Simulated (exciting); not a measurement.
## MgF2: the Mg K edge from the Bethe–Salpeter equation

How far do the exchange and direct terms reshape the Mg K edge of MgF2?

Method: X-ray absorption, core-level Bethe-Salpeter equation, exchange and statically screened direct term, Tamm-Dancoff, all-electron LAPW+lo LDA, in exciting sodium.

## (1) Starting point

The structure is orthorhombic, space group Pnnm (No. 58). The conventional cell has a = 4.644 Å, b = 4.735 Å, c = 3.092 Å, α = 90.00°, β = 90.00°, γ = 90.00°. Nearest to Mg lie 6 F at 2.02 to 2.03 Å. Nearest to F lie 3 Mg at 2.02 to 2.03 Å. Farther neighbours and most contacts between anions are not listed.

Structure file:

```xyz
6
Lattice="4.6440 0.0000 0.0000 0.0000 4.7350 0.0000 0.0000 0.0000 3.0923" Properties=species:S:1:pos:R:3 pbc="T T T"
Mg    0.0000    0.0000    0.0000
Mg    2.3220    2.3675    1.5462
F     3.3166    3.2189    0.0000
F     1.3274    1.5161    0.0000
F     0.9946    3.8835    1.5462
F     3.6494    0.8514    1.5462
```

Differences between curves are given as r.m.s. difference over r.m.s. height.

## (2) Ground state

The species files are the program's own, with muffin-tin radii set in the input.

input.xml reads:

```
<input>
  <title>MgF2</title>
  <structure speciespath="." autormt="false" epslat="1.0e-5">
    <crystal>
      <basevect>8.7758408780 0.0000000000 0.0000000000</basevect>
      <basevect>0.0000000000 8.9477643813 0.0000000000</basevect>
      <basevect>0.0000000000 0.0000000000 5.8436567859</basevect>
    </crystal>
    <species speciesfile="Mg.xml" rmt="2.141">
      <atom coord="0.0000000000 0.0000000000 0.0000000000"/>
      <atom coord="0.5000000000 0.5000000000 0.5000000000"/>
    </species>
    <species speciesfile="F.xml" rmt="1.552">
      <atom coord="0.7141680000 0.6798160000 0.0000000000"/>
      <atom coord="0.2858320000 0.3201840000 0.0000000000"/>
      <atom coord="0.2141680000 0.8201840000 0.5000000000"/>
      <atom coord="0.7858320000 0.1798160000 0.5000000000"/>
    </species>
  </structure>
  <groundstate do="fromscratch" xctype="LDA_PW" ngridk="4 3 5" rgkmax="7" gmaxvr="14" nempty="8" swidth="0.001" maxscl="100" epsengy="1e-5"/>
</input>
```

The run is started by

```
$ OMP_NUM_THREADS=1 mpirun -n 2 exciting
```

Numbers of over 12 decimals in the logs are rounded to 6 here.

The log of the run:

```text
EXCITING SODIUM started
********************************************************************************
* Ground-state run starting from atomic densities                              *
********************************************************************************
+ Starting initialization                                                      +
[... lattice and species ...]
 Spin treatment                             :    spin-unpolarised
 Number of Bravais lattice symmetries       :       8
[...]
+ Self-consistent loop stopped                                                 +
 STATE.OUT is written
********************************************************************************
* Groundstate module stopped                                                   *
********************************************************************************
 Total time spent (seconds)                 :       108.19
- CAUTION! Warnings have been written in file WARNING.OUT !                    -
| EXCITING SODIUM stopped                                                      =
[key lines of the parts left out:]
Total energy                               :      -796.93438708
Fermi energy                               :         0.07184760
```

Wall time 1.8 min (2 MPI ranks of Arm Neoverse V1, shared host).

The warnings file holds hints only, no warning.

The mesh shows a gap of 6.53 eV. Core levels (Dirac, from the valence top):

| atom | level | energy (eV) |
| --- | --- | --- |
| Mg | 1s1/2 | -1244.2 |
| F | 1s1/2 | -646.9 |

## (3) A richer basis for the empty states

Each species file gets more local orbitals, built from u and its energy derivative at 0.15 Ha and u at 0.9 Ha.

input.xml is that of step 2.

SPECIES.xml, added lines reads:

```
<lo l="L">  <!-- L = 0, 1, 2 -->
  <wf matchingOrder="0" trialEnergy="0.1500" searchE="false"/>
  <wf matchingOrder="1" trialEnergy="0.1500" searchE="false"/>
  <wf matchingOrder="0" trialEnergy="0.9000" searchE="false"/>
</lo>
```

The run is started by

```
$ OMP_NUM_THREADS=1 mpirun -n 2 exciting
```

The log of the run:

```text
EXCITING SODIUM started
********************************************************************************
* Ground-state run starting from atomic densities                              *
********************************************************************************
+ Starting initialization                                                      +
[... lattice and species ...]
 Spin treatment                             :    spin-unpolarised
 Number of Bravais lattice symmetries       :       8
[...]
+ Self-consistent loop stopped                                                 +
 STATE.OUT is written
********************************************************************************
* Groundstate module stopped                                                   *
********************************************************************************
 Total time spent (seconds)                 :       125.47
- CAUTION! Warnings have been written in file WARNING.OUT !                    -
| EXCITING SODIUM stopped                                                      =
[key lines of the parts left out:]
Total energy                               :      -796.93672962
Fermi energy                               :         0.07260907
```

Run time: 2.1 min. Hardware: 2 MPI ranks.

Against the first ground state the total energy moves by -11 meV an atom and the gap by -0.01 eV.

## (4) Screening, kernels and BSE for Mg atom 1

The absorber has 6 F at 2.02 Å (octahedral, site symmetry 2/m).

Changes to input.xml since step 3:

```diff
@@ -19,3 +19,20 @@
   </structure>
-  <groundstate do="fromscratch" xctype="LDA_PW" ngridk="4 3 5" rgkmax="7" gmaxvr="14" nempty="8" swidth="0.001" maxscl="100" epsengy="1e-5"/>
+  <groundstate do="skip" xctype="LDA_PW" ngridk="4 3 5" rgkmax="7" gmaxvr="14" nempty="8" swidth="0.001" maxscl="100" epsengy="1e-5"/>
+  <xs xstype="BSE" ngridk="3 3 5" ngridq="3 3 5" vkloff="0.097 0.273 0.493" rgkmax="7" nempty="29" gqmax="3" lmaxapwwf="5" lmaxemat="2" broad="0.01654" tevout="true">
+    <energywindow intv="45.521 47.138" points="440"/>
+    <screening screentype="full" nempty="50"/>
+    <BSE xas="true" xasspecies="1" xasatom="1" xasedge="K" bsetype="singlet" nstlxas="1 25"/>
+    <qpointset>
+      <qpoint>0 0 0</qpoint>
+    </qpointset>
+    <plan>
+      <doonly task="xsgeneigvec"/>
+      <doonly task="writepmatxs"/>
+      <doonly task="scrgeneigvec"/>
+      <doonly task="scrwritepmat"/>
+      <doonly task="screen"/>
+      <doonly task="scrcoulint"/>
+      <doonly task="exccoulint"/>
+    </plan>
+  </xs>
 </input>
```

input.xml for the last start (plan only) reads:

```
  <plan>
    <doonly task="bse"/>
  </plan>
```

The run is started by

```
$ OMP_NUM_THREADS=1 mpirun -n 2 exciting
$ OMP_NUM_THREADS=2 exciting
```

The log of the run:

```text
| EXCITING SODIUM started for task xsgeneigvec ( 301)                          =
One-shot GS runs for BSE calculations
One-shot GS runs for k+qmt/2 grids
Info(xsgeneigvec): Generating eigenvectors for Q-point      1
Info(xsgeneigvec): Generation of eigenvectors finished
| EXCITING SODIUM started for task writepmatxs ( 320)                          =
Info(writepmatxs): Momentum matrix elements finished
| EXCITING SODIUM started for task scrgeneigvec ( 401)                         =
One-shot GS runs for BSE calculations
One-shot GS runs for k+qmt/2 grids
[...]
Info(setup_bse_block): Setting up RR part of hamiltonian
Info(setup_bse_block): Singlet spin state
Info(bse): Diagonalizing RR Hamiltonian (TDA)
Info(bse): Invoking Lapack routine ZHEEVR
      2250 eigen solutions found in the interval:
         i1=       1 i2=    2250
Info(bse): Writing excition energies and oscillator strengths to text file.
Info(makespectrum_dist): Making spectrum using formula for coupling with time reversed AR basis.
Info(makespectrum_dist): Using formalism for vanishing momentum transfer.
Info(writederived): Writing quantities derived from the macroscopic dielectric function.
Info(bselauncher): Spectrum finished for iqmt=  1
Info(bselauncher): All done for BSE type singlet
```

Wall time 22 min (2 MPI ranks).

Wall time by task: xsgeneigvec 76 s, writepmatxs 10 s, scrgeneigvec 25 s, scrwritepmat 6.3 s, screen 5.3 min, scrcoulint 6.1 min, exccoulint 8.4 min, bse 12 s.

The Mg K spectrum of Mg atom 1 (energy from the Kohn–Sham onset, core level to the lowest empty state found on the meshes used, 1250.68 eV; the ground-state mesh sets it, and the shifted mesh has its lowest transition 0.40 eV above it; Im ε scaled to the maximum of the singlet run; cut below the end of the band set):

| E (eV) | isotropic | ε ∥ a | ε ∥ b | ε ∥ c |
| --- | --- | --- | --- | --- |
| -4.5 | 0.02 | 0.02 | 0.02 | 0.02 |
| -4.0 | 0.03 | 0.03 | 0.03 | 0.02 |
| -3.5 | 0.03 | 0.03 | 0.03 | 0.03 |
| -3.0 | 0.04 | 0.04 | 0.04 | 0.03 |
| -2.5 | 0.05 | 0.06 | 0.06 | 0.04 |
| -2.0 | 0.07 | 0.08 | 0.08 | 0.06 |
| -1.5 | 0.11 | 0.12 | 0.12 | 0.09 |
| -1.0 | 0.20 | 0.22 | 0.23 | 0.15 |
| -0.5 | 0.41 | 0.51 | 0.46 | 0.25 |
| 0.0 | 0.64 | 0.79 | 0.70 | 0.43 |
| 0.5 | 0.83 | 0.76 | 1.01 | 0.72 |
| 1.0 | 0.92 | 1.08 | 1.02 | 0.67 |
| 1.5 | 0.97 | 1.18 | 0.99 | 0.76 |
| 2.0 | 0.86 | 0.78 | 0.95 | 0.84 |
| 2.5 | 0.85 | 0.66 | 0.86 | 1.04 |
| 3.0 | 0.77 | 0.72 | 0.70 | 0.89 |
| 3.5 | 0.64 | 0.61 | 0.66 | 0.67 |
| 4.0 | 0.58 | 0.49 | 0.58 | 0.68 |
| 4.5 | 0.65 | 0.54 | 0.60 | 0.81 |
| 5.0 | 0.75 | 0.62 | 0.66 | 0.97 |
| 5.5 | 0.76 | 0.65 | 0.71 | 0.93 |
| 6.0 | 0.69 | 0.69 | 0.62 | 0.76 |
| 6.5 | 0.65 | 0.74 | 0.54 | 0.66 |
| 7.0 | 0.65 | 0.75 | 0.55 | 0.66 |
| 7.5 | 0.55 | 0.56 | 0.51 | 0.59 |
| 8.0 | 0.43 | 0.42 | 0.33 | 0.52 |
| 8.5 | 0.31 | 0.29 | 0.22 | 0.43 |
| 9.0 | 0.26 | 0.19 | 0.18 | 0.41 |
| 9.5 | 0.25 | 0.17 | 0.17 | 0.41 |
| 10.0 | 0.25 | 0.19 | 0.18 | 0.38 |
| 10.5 | 0.22 | 0.17 | 0.18 | 0.30 |
| 11.0 | 0.21 | 0.17 | 0.20 | 0.26 |
| 11.5 | 0.23 | 0.21 | 0.26 | 0.23 |
| 12.0 | 0.23 | 0.21 | 0.29 | 0.17 |
| 12.5 | 0.21 | 0.17 | 0.33 | 0.13 |
| 13.0 | 0.20 | 0.15 | 0.33 | 0.11 |
| 13.5 | 0.19 | 0.16 | 0.30 | 0.12 |
| 14.0 | 0.19 | 0.17 | 0.26 | 0.15 |
| 14.5 | 0.19 | 0.20 | 0.21 | 0.16 |
| 15.0 | 0.15 | 0.16 | 0.15 | 0.14 |
| 15.5 | 0.13 | 0.15 | 0.13 | 0.10 |
| 16.0 | 0.13 | 0.17 | 0.13 | 0.09 |
| 16.5 | 0.13 | 0.16 | 0.13 | 0.10 |
| 17.0 | 0.12 | 0.12 | 0.13 | 0.10 |
| 17.5 | 0.12 | 0.11 | 0.12 | 0.12 |
| 18.0 | 0.13 | 0.11 | 0.14 | 0.14 |
| 18.5 | 0.17 | 0.16 | 0.18 | 0.16 |
| 19.0 | 0.19 | 0.19 | 0.21 | 0.17 |

Maxima (height): 1.3 eV (1.00), 2.6 eV (0.86), 5.5 eV (0.76), 6.8 eV (0.67), 11.6 eV (0.23) and 18.9 eV (0.20).

The Hamiltonian has 2250 rows. The lowest groups of eigenvalues and the brightest ones, on the scale above (the program counts from the shifted mesh's onset, 0.40 eV higher). Core spinors bring spin-forbidden partners, so dark means forbidden by spin or by symmetry, and the shifted mesh splits states that symmetry would keep together:

| energy (eV) | states within 10 meV | relative strength |
| --- | --- | --- |
| -2.571 | 2 | dark |
| -0.710 | 2 | 0.081 |
| -0.658 | 2 | 0.077 |
| -0.326 | 2 | 0.44 |
| -0.138 | 2 | 0.080 |
| -0.104 | 2 | 0.59 |
| 0.361 | 2 | 0.64 |
| 0.545 | 2 | 0.45 |
| 1.123 | 4 | 0.72 |
| 1.373 | 4 | 1.00 |
| 2.695 | 2 | 0.52 |

## (5) Independent particles

Changes to input.xml since step 4:

```diff
@@ -23,3 +23,3 @@
     <screening screentype="full" nempty="50"/>
-    <BSE xas="true" xasspecies="1" xasatom="1" xasedge="K" bsetype="singlet" nstlxas="1 25"/>
+    <BSE xas="true" xasspecies="1" xasatom="1" xasedge="K" bsetype="IP" nstlxas="1 25"/>
     <qpointset>
@@ -28,9 +28,3 @@
     <plan>
-      <doonly task="xsgeneigvec"/>
-      <doonly task="writepmatxs"/>
-      <doonly task="scrgeneigvec"/>
-      <doonly task="scrwritepmat"/>
-      <doonly task="screen"/>
-      <doonly task="scrcoulint"/>
-      <doonly task="exccoulint"/>
+      <doonly task="bse"/>
     </plan>
```

The run is started by

```
$ OMP_NUM_THREADS=2 exciting
```

The log of the run:

```text
| EXCITING SODIUM started for task bse ( 445)                                  =
Info(bselauncher): Init time:    0.463160
Info(bselauncher): Setting up and diagonalizing BSE Hamiltonian.
Info(bselauncher): Using momentum transfer vectors from list :   1 to  1
Info(bselauncher): Distributing qmt-points over   1 processes.
Info(bselauncher): BSE type: IP
Info(bselauncher): Momentum transfer list index: iqmt=  1
Info(bselauncher): Momentum transfer: vqmtl=   0.000   0.000   0.000
Info(bse): Inspecting occupations...
Info(setranges_modxs): Number of non-reduced k-points:       45
[...]
highest unoccupied state:  49
  Opening gap with a scissor of:      0.000/H      0.000/eV
Info(select_transitions): Number of participating transitions:    2250
Info(bse): Selecting transitions...
Info(bse):bsegap (eV):  1251.083248
Info(bse): IP requested, nothing much to do
Info(bse): Writing excition energies and oscillator strengths to text file.
Info(makespectrum_dist): Making spectrum using formula for coupling with time reversed AR basis.
Info(makespectrum_dist): Using formalism for vanishing momentum transfer.
Info(writederived): Writing quantities derived from the macroscopic dielectric function.
Info(bselauncher): Spectrum finished for iqmt=  1
Info(bselauncher): All done for BSE type IP
```

Elapsed: 1.5 s, on 2 threads.

Maxima (height): 5.6 eV (0.30), 10.6 eV (1.12), 13.3 eV (0.67) and 16.0 eV (0.52). The spectrum differs from the singlet run by 101 % r.m.s. Moving the earlier curve by +8.0 eV leaves 37 %. The highest maximum lies at 10.6 eV (1.12), against 1.3 eV (1.00).

## (6) Exchange alone

Changes to input.xml since step 5:

```diff
@@ -23,3 +23,3 @@
     <screening screentype="full" nempty="50"/>
-    <BSE xas="true" xasspecies="1" xasatom="1" xasedge="K" bsetype="IP" nstlxas="1 25"/>
+    <BSE xas="true" xasspecies="1" xasatom="1" xasedge="K" bsetype="RPA" nstlxas="1 25"/>
     <qpointset>
```

The run is started by

```
$ OMP_NUM_THREADS=2 exciting
```

The log of the run:

```text
| EXCITING SODIUM started for task bse ( 445)                                  =
Info(bselauncher): Init time:    0.461957
Info(bselauncher): Setting up and diagonalizing BSE Hamiltonian.
Info(bselauncher): Using momentum transfer vectors from list :   1 to  1
Info(bselauncher): Distributing qmt-points over   1 processes.
Info(bselauncher): BSE type: RPA
Info(bselauncher): Momentum transfer list index: iqmt=  1
Info(bselauncher): Momentum transfer: vqmtl=   0.000   0.000   0.000
Info(bse): Inspecting occupations...
Info(setranges_modxs): Number of non-reduced k-points:       45
[...]
Info(setup_bse_block): Setting up RR part of hamiltonian
Info(setup_bse_block): Using RPA approximation
Info(bse): Diagonalizing RR Hamiltonian (TDA)
Info(bse): Invoking Lapack routine ZHEEVR
      2250 eigen solutions found in the interval:
         i1=       1 i2=    2250
Info(bse): Writing excition energies and oscillator strengths to text file.
Info(makespectrum_dist): Making spectrum using formula for coupling with time reversed AR basis.
Info(makespectrum_dist): Using formalism for vanishing momentum transfer.
Info(writederived): Writing quantities derived from the macroscopic dielectric function.
Info(bselauncher): Spectrum finished for iqmt=  1
Info(bselauncher): All done for BSE type RPA
```

Run time: 12 s. Hardware: 2 threads.

Maxima (height): 5.6 eV (0.30), 10.6 eV (1.11), 13.3 eV (0.67) and 16.0 eV (0.52). The spectrum is that of the independent-particle run within 1 %.

## (7) Another input

In this try the input is made faulty on purpose, to show what that does.

Changes to input.xml since step 6:

```diff
@@ -20,6 +20,6 @@
   <groundstate do="skip" xctype="LDA_PW" ngridk="4 3 5" rgkmax="7" gmaxvr="14" nempty="8" swidth="0.001" maxscl="100" epsengy="1e-5"/>
-  <xs xstype="BSE" ngridk="3 3 5" ngridq="3 3 5" vkloff="0.097 0.273 0.493" rgkmax="7" nempty="29" gqmax="3" lmaxapwwf="5" lmaxemat="2" broad="0.01654" tevout="true">
+  <xs xstype="BSE" ngridk="3 3 5" ngridq="3 3 5" vkloff="0.097 0.273 0.493" rgkmax="7" nempty="29" gqmax="0.6" lmaxapwwf="5" lmaxemat="2" broad="0.01654" tevout="true">
     <energywindow intv="45.521 47.138" points="440"/>
     <screening screentype="full" nempty="50"/>
-    <BSE xas="true" xasspecies="1" xasatom="1" xasedge="K" bsetype="RPA" nstlxas="1 25"/>
+    <BSE xas="true" xasspecies="1" xasatom="1" xasedge="K" bsetype="singlet" nstlxas="1 25"/>
     <qpointset>
@@ -28,3 +28,6 @@
     <plan>
-      <doonly task="bse"/>
+      <doonly task="xsgeneigvec"/>
+      <doonly task="screen"/>
+      <doonly task="scrcoulint"/>
+      <doonly task="exccoulint"/>
     </plan>
```

input.xml for the last start (plan only) reads:

```
  <plan>
    <doonly task="bse"/>
  </plan>
```

The run is started by

```
$ OMP_NUM_THREADS=1 mpirun -n 2 exciting
$ OMP_NUM_THREADS=2 exciting
```

The log of the run:

```text
| EXCITING SODIUM started for task xsgeneigvec ( 301)                          =
One-shot GS runs for BSE calculations
One-shot GS runs for k+qmt/2 grids
Info(xsgeneigvec): Generating eigenvectors for Q-point      1
Info(xsgeneigvec): Generation of eigenvectors finished
| EXCITING SODIUM started for task screen ( 430)                               =
Info(screenlauncher): Calculating screening for unshifted q-grid.
Info(screenlauncher): Number of q points:      12
Info(screenlauncher): lowest (partially)  unoccupied state:     25
[...]
Info(setup_bse_block): Setting up RR part of hamiltonian
Info(setup_bse_block): Singlet spin state
Info(bse): Diagonalizing RR Hamiltonian (TDA)
Info(bse): Invoking Lapack routine ZHEEVR
      2250 eigen solutions found in the interval:
         i1=       1 i2=    2250
Info(bse): Writing excition energies and oscillator strengths to text file.
Info(makespectrum_dist): Making spectrum using formula for coupling with time reversed AR basis.
Info(makespectrum_dist): Using formalism for vanishing momentum transfer.
Info(writederived): Writing quantities derived from the macroscopic dielectric function.
Info(bselauncher): Spectrum finished for iqmt=  1
Info(bselauncher): All done for BSE type singlet
```

The job ended after 3.9 min (2 MPI ranks).

Wall time by task: xsgeneigvec 25 s, screen 90 s, scrcoulint 1.7 min, exccoulint 3.5 s, bse 12 s.

The input has a fault: the cutoff of the kernels is far too low. The spectrum differs from the singlet run by 57 % r.m.s. The highest maximum lies at 7.7 eV (1.00), against 1.3 eV (1.00). The first bright state moves from -0.71 to -0.67 eV. The kernels miss the short-range part of the Coulomb interaction, its components above their cutoff.

| E (eV) | first run | this run |
| --- | --- | --- |
| -4.0 | 0.03 | 0.01 |
| -3.0 | 0.04 | 0.02 |
| -2.0 | 0.07 | 0.03 |
| -1.0 | 0.20 | 0.07 |
| 0.0 | 0.64 | 0.21 |
| 1.0 | 0.92 | 0.26 |
| 2.0 | 0.86 | 0.39 |
| 3.0 | 0.77 | 0.49 |
| 4.0 | 0.58 | 0.43 |
| 5.0 | 0.75 | 0.48 |
| 6.0 | 0.69 | 0.67 |
| 7.0 | 0.65 | 0.86 |
| 8.0 | 0.43 | 0.94 |
| 9.0 | 0.26 | 0.56 |
| 10.0 | 0.25 | 0.48 |
| 11.0 | 0.21 | 0.40 |
| 12.0 | 0.23 | 0.40 |
| 13.0 | 0.20 | 0.33 |
| 14.0 | 0.19 | 0.33 |
| 15.0 | 0.15 | 0.26 |
| 16.0 | 0.13 | 0.21 |
| 17.0 | 0.12 | 0.19 |
| 18.0 | 0.13 | 0.19 |
| 19.0 | 0.19 | 0.32 |

## (8) From independent particles to the full kernel

| level | curve passes 0.15 (eV) | highest maximum (eV) | its height |
| --- | --- | --- | --- |
| IP | 4.3 | 10.6 | 1.12 |
| RPA | 4.3 | 10.6 | 1.11 |
| singlet | -1.2 | 1.3 | 1.00 |

| E (eV) | IP | RPA | singlet |
| --- | --- | --- | --- |
| -4.0 | 0.01 | 0.01 | 0.03 |
| -3.0 | 0.01 | 0.01 | 0.04 |
| -2.0 | 0.01 | 0.01 | 0.07 |
| -1.0 | 0.01 | 0.01 | 0.20 |
| 0.0 | 0.01 | 0.01 | 0.64 |
| 1.0 | 0.02 | 0.02 | 0.92 |
| 2.0 | 0.04 | 0.04 | 0.86 |
| 3.0 | 0.08 | 0.08 | 0.77 |
| 4.0 | 0.13 | 0.13 | 0.58 |
| 5.0 | 0.25 | 0.24 | 0.75 |
| 6.0 | 0.28 | 0.28 | 0.69 |
| 7.0 | 0.29 | 0.28 | 0.65 |
| 8.0 | 0.31 | 0.30 | 0.43 |
| 9.0 | 0.43 | 0.42 | 0.26 |
| 10.0 | 0.81 | 0.80 | 0.25 |
| 11.0 | 0.99 | 0.99 | 0.21 |
| 12.0 | 0.68 | 0.68 | 0.23 |
| 13.0 | 0.65 | 0.65 | 0.20 |
| 14.0 | 0.64 | 0.64 | 0.19 |
| 15.0 | 0.42 | 0.42 | 0.15 |
| 16.0 | 0.52 | 0.52 | 0.13 |
| 17.0 | 0.40 | 0.40 | 0.12 |
| 18.0 | 0.36 | 0.37 | 0.13 |
| 19.0 | 0.27 | 0.27 | 0.19 |

## (9) What came out

```yaml
absorber_and_edge: Mg K, atom 1
surroundings: 6 F at 2.02 Å (octahedral, site symmetry 2/m)
first_bright_state: -0.71 eV from the Kohn–Sham onset, on this mesh
highest_maximum: 1.3 eV
cost_of_the_bse_run: 22 min on 2 MPI ranks of Arm Neoverse V1, shared host; the last task ran on as many threads
```

Is a core exciton bound? Yes on this mesh: the first bright state (over 5 % of the brightest) lies at -0.71 eV from the Kohn–Sham onset and at -1.11 eV from the lowest bare transition of its own mesh; weaker or dark states reach down to -2.57 eV. Exchange alone changes the independent-particle spectrum by 0.5 % r.m.s. A mesh of 45 points doesn't converge binding energies, and fine structure above the first lines is partly noise of the mesh. Exchange and the short-range direct term aren't converged in the kernel cutoff. The zero comes from the unshifted 4×3×5 ground-state mesh; it is exact only where the band minimum lies on that mesh. The Kohn–Sham onset, 1251 eV, is no photon energy (tabulated edge of the element: 1303 eV): the scale needs a rigid shift. Bands and screening come from semilocal DFT, whose small gap overscreens. Vibrations and energy-dependent lifetimes are left out. The structure is a Materials Project entry, computed there, and may be a hypothetical form.

[Banner, clock and machine lines of the logs are left out without a mark of their own.]

[Logs are printed without paths, hosts, clocks, repeated set-up lines and the standing remarks that a program may print on its own settings, such as how far it seeks lower states.]

[Hosts, paths, dates, database ids (printed as entryN), source tags and the programs' standing remarks are cut or masked in the printed files.]
